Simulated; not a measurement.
# MgH2O2 (model structure): convergence and level of theory in optics

Settings are changed, step by step, from a base run on MgH2O2 (model structure). The structure is a model built here, which may or may not match a known phase.

Main program and level: unnamed code; DFT, PBE, plane-wave PAW, default files, scalar-relativistic, independent-particle optical response without local fields.

This is a report of a sequence of runs, with most program output left out.

### Step 1. The starting structure

The cell holds 5 atoms: 1 Mg, 2 O and 2 H. Its edges and angles: a = 3.540 Å, b = 3.540 Å, c = 29.080 Å, α = 90.0°, β = 90.0°, γ = 60.0°. All Ca replaced by Mg in a single layer of CaH2O2. Vacuum lies along c. The height across the vacuum is the one that the program set for its solve, not the one typed.

### Step 2. Relaxation

The structure was built or cut out here, so it is relaxed before any spectrum is computed.

This step: DFT, PBE, plane-wave PAW, default files, scalar-relativistic, relaxation.

Input file input.yaml:

```yaml
crystal:
  lattice:
    - [3.53973653, 0.0, 0.0]
    - [1.76986826, 3.06550176, 0.0]
    - [0.0, 0.0, 18.88545421]
  atoms:
    - { symbol: Mg, position: [0.66666667, 0.66666667, 0.52956802] }
    - { symbol: O, position: [0.0, 0.0, 0.47741766] }
    - { symbol: O, position: [0.33333333, 0.33333333, 0.56988978] }
    - { symbol: H, position: [0.0, 0.0, 0.43011022] }
    - { symbol: H, position: [0.33333333, 0.33333333, 0.52221932] }
  periodic: [true, true, false]
kpoints:
  mp_grid: { grid: [9, 9, 1] }
scf:
  occupations: { method: fermi_dirac, width: 0.05 }
hamiltonian:
  xc: pbe
  pseudopotentials: { kind: paw }
output:
  forces: true
  stress: true
relax:
  f_tol: 0.02
  max_steps: 50
  cell: {}
```

The run is started by

```console
> dft run input.yaml --threads 4 --pin off --max-ram 8192MiB --backend cpu --events-out ev --progress --plain --runs-dir out
```

It took 9.1 s on 4 threads of AMD EPYC 7R43, shared host; peak memory 0.63 GiB.

With the open boundary the program solves in a cell lengthened to 29.1 Å along the normal; volumes below are of that cell.

Step by step:

| step | energy less that of the first step (eV) | largest force component (eV/Å) | volume (Å³) |
| --- | --- | --- | --- |
| 1 | 0.0000 | 4.8924 | 315.54 |
| 2 | -0.4775 | 1.3693 | 306.31 |
| 3 | -0.5517 | 0.4343 | 301.89 |
| 4 | -0.5626 | 0.1564 | 298.55 |
| 5 | -0.5634 | 0.0571 | 298.21 |
| 6 | -0.5639 | 0.0067 | 297.77 |
| 7* | -0.5553 | 0.0051 | 297.77 |
| 8 | -0.5565 | 0.0025 | 296.51 |
| 9* | -0.5557 | 0.0022 | 296.51 |

Relaxation steps marked * repeat the geometry before them on a plane-wave basis chosen anew for their cell, so energy and pressure can jump there.

The run keeps the 6 symmetry operations that it works with, so distortions that break them were not tested.

| cell as run | before | after | change |
| --- | --- | --- | --- |
| a (Å) | 3.540 | 3.431 | -3.1 % |
| b (Å) | 3.540 | 3.431 | -3.1 % |

The atoms that moved most (Å, along periodic axes as changes of fractional coordinates times the final cell, across vacuum about the mean position):

| atom | dx | dy | dz | length |
| --- | --- | --- | --- | --- |
| Mg1 | 0.000 | 0.000 | 0.195 | 0.195 |
| H4 | 0.000 | 0.000 | -0.104 | 0.104 |
| H5 | 0.000 | 0.000 | -0.075 | 0.075 |
| O2 | 0.000 | 0.000 | -0.030 | 0.030 |
| O3 | 0.000 | 0.000 | 0.014 | 0.014 |

Final coordinates:

```xyz
5
Lattice="3.4313 0.0000 0.0000 1.7157 2.9716 0.0000 0.0000 0.0000 29.0796" Properties=species:S:1:pos:R:3
Mg    3.4313    1.9811   10.1960
O     0.0000    0.0000    8.9865
O     1.7157    0.9905   10.7766
H     0.0000    0.0000    8.0192
H     1.7157    0.9905    9.7869
```

The relaxation ends with a largest force component of 0.0022 eV/Å.

### Step 3. Spectrum

The spectrum is a sum over vertical transitions between filled and empty bands at the fixed density, so many empty bands are needed.

This step: DFT, PBE, plane-wave PAW, default files, scalar-relativistic, independent-particle optical response without local fields.

Input file input.yaml:

```yaml
crystal:
  lattice:
    - [3.4313005446, 2.8e-09, 0.0]
    - [1.7156502699, 2.9715934411, 0.0]
    - [0.0, 0.0, 29.0796009597]
  atoms:
    - { symbol: Mg, position: [0.6666666667, 0.6666666667, 0.3506230635] }
    - { symbol: O, position: [0.0, 0.0, 0.3090297373] }
    - { symbol: O, position: [0.3333333333, 0.3333333333, 0.370588944] }
    - { symbol: H, position: [0.0, 0.0, 0.2757680286] }
    - { symbol: H, position: [0.3333333333, 0.3333333333, 0.336556962] }
  periodic: [true, true, false]
kpoints:
  mp_grid: { grid: [9, 9, 1] }
scf:
  occupations: { method: fixed }
hamiltonian:
  xc: pbe
  pseudopotentials: { kind: paw }
output:
  optics:
    e_range: [0, 12]
    de: 0.05
    sigma: 0.05
    nscf_kmesh: { grid: [12, 12, 1] }
    bands: { spectra_wanted_up_to: 12 }
```

It took 15 s on 4 threads; peak memory 1.1 GiB.

Read-outs, printed or worked out from the files:

```
static polarisability along x                         : 0.6230 Å
onset (0.5 % absorbance, or the direct gap if higher) : 3.788 eV
strongest absorbance peak                             : 11.04 eV
peak absorbance                                       : 10.06 %
least direct gap on the mesh                          : 3.788 eV
bands summed                                          : 41
spectra valid up to                                   : 16.01 eV
program's estimate of the k-sum error in Im epsilon   : 0.08 %
electrons in the f-sum                                : 6.512
```

The absorbance of the free sheet, E ∥ x or y has structure finer than the step of the table below, so its rows give means over 0.25 eV, whole bins alone (the curve runs from 0 to 12 eV). Peaks (eV: height): 10.650: 6.91, 11.050: 10.0, 11.250: 9.85, 11.850: 9.98.

Absorbance of the free sheet, E ∥ x or y against photon energy; means over each step:

| photon energy (eV) | absorbance of the free sheet, E ∥ x or y (%) |
| --- | --- |
| 3.50 | 0 |
| 3.75 | 0.528 |
| 4.00 | 1.32 |
| 4.25 | 1.08 |
| 4.50 | 0.882 |
| 4.75 | 0.729 |
| 5.00 | 0.632 |
| 5.25 | 0.967 |
| 5.50 | 1.04 |
| 5.75 | 1.42 |
| 6.00 | 1.52 |
| 6.25 | 1.43 |
| 6.50 | 1.42 |
| 6.75 | 1.42 |
| 7.00 | 1.62 |
| 7.25 | 2.15 |
| 7.50 | 2.51 |
| 7.75 | 2.42 |
| 8.00 | 2.30 |
| 8.25 | 2.31 |
| 8.50 | 2.74 |
| 8.75 | 3.06 |
| 9.00 | 2.88 |
| 9.25 | 3.55 |
| 9.50 | 3.90 |
| 9.75 | 3.83 |
| 10.00 | 3.80 |
| 10.25 | 4.46 |
| 10.50 | 5.17 |
| 10.75 | 5.92 |
| 11.00 | 8.36 |
| 11.25 | 8.46 |
| 11.50 | 5.80 |
| 11.75 | 8.32 |

### Step 4. Spin-orbit coupling

Does spin-orbit coupling matter here? It needs spinor wave functions, so it costs several times more.

This step: DFT, PBE, plane-wave PAW, default files, with spin-orbit coupling, independent-particle optical response without local fields.

input.yaml, as its differences from that of step 3:

```diff
@@ -18,3 +18,6 @@
   xc: pbe
-  pseudopotentials: { kind: paw }
+  pseudopotentials: { kind: paw_fr }
+magnetization:
+  noncollinear: true
+  spin_orbit: true
 output:
```

The job ended after 89 s (4 threads; peak memory 1.7 GiB).

Read-outs, printed or worked out from the files:

| Item | Value |
| --- | --- |
| onset (0.5 % absorbance, or the direct gap if higher) | 3.776 eV |
| least direct gap on the mesh | 3.776 eV |
| bands summed | 80 |
| spectra valid up to | 15.76 eV |
| program's estimate of the k-sum error in Im epsilon | 0.09 % |
| electrons in the f-sum | 6.417 |

The absorbance of the free sheet has structure finer than the step of the table below, so its rows give means over 0.5 eV, whole bins alone (the curve runs from 0 to 12 eV). Peaks (eV: height): base run 10.65: 6.91, 11.05: 10.0, 11.25: 9.85, 11.85: 9.98; spin-orbit coupling 10.65: 6.90, 11.05: 10.0, 11.25: 9.83, 11.85: 9.97.

The runs together. Absorbance of the free sheet against photon energy; means over each step:

| photon energy (eV) | base run (%) | spin-orbit coupling (%) |
| --- | --- | --- |
| 3.0 | 0 | 0 |
| 3.5 | 0.0122 | 0.0135 |
| 4.0 | 1.20 | 1.20 |
| 4.5 | 0.887 | 0.887 |
| 5.0 | 0.686 | 0.686 |
| 5.5 | 1.12 | 1.12 |
| 6.0 | 1.52 | 1.52 |
| 6.5 | 1.42 | 1.42 |
| 7.0 | 1.68 | 1.68 |
| 7.5 | 2.43 | 2.43 |
| 8.0 | 2.32 | 2.32 |
| 8.5 | 2.74 | 2.74 |
| 9.0 | 3.00 | 3.00 |
| 9.5 | 3.86 | 3.86 |
| 10.0 | 3.93 | 3.93 |
| 10.5 | 5.35 | 5.35 |
| 11.0 | 7.86 | 7.86 |
| 11.5 | 6.62 | 6.62 |

The static polarisability stays at 0.623 Å, the least direct gap goes from 3.79 to 3.78 eV and the onset goes from 3.79 to 3.78 eV, at 5.9 times the base run's time.

### Step 5. What came out

| Quantity | Value |
| --- | --- |
| static polarisability along x | 0.623 Å |
| onset (0.5 % absorbance, or the direct gap if higher) | 3.79 eV |
| strongest absorbance peak | 11.0 eV |
| peak absorbance | 10.1 % |

In words: The static polarisability changes by under 1 % in “spin-orbit coupling”. In the base run the highest peak of the absorbance is 10.1 % of normally incident light, at 11.04 eV (E ∥ x, up to 12 eV). Excitons and phonon-assisted transitions are missing, and so are local fields; PBE gaps are as a rule too small, which pulls the onset down and the polarisability up. In the base run ε includes the program's bounded estimate of what the bands above those summed add. In the base run the cell is 29.1 Å high, and the in-plane polarisability is (ε − 1) times that height over 4π; a run in another cell uses its own height.

[Logs are printed without paths, hosts, clocks, repeated set-up lines and the standing remarks that a program may print on its own settings, such as how far it seeks lower states.]

[Hosts, paths, dates, database ids (printed as entryN), source tags and the programs' standing remarks are cut or masked in the printed files.]
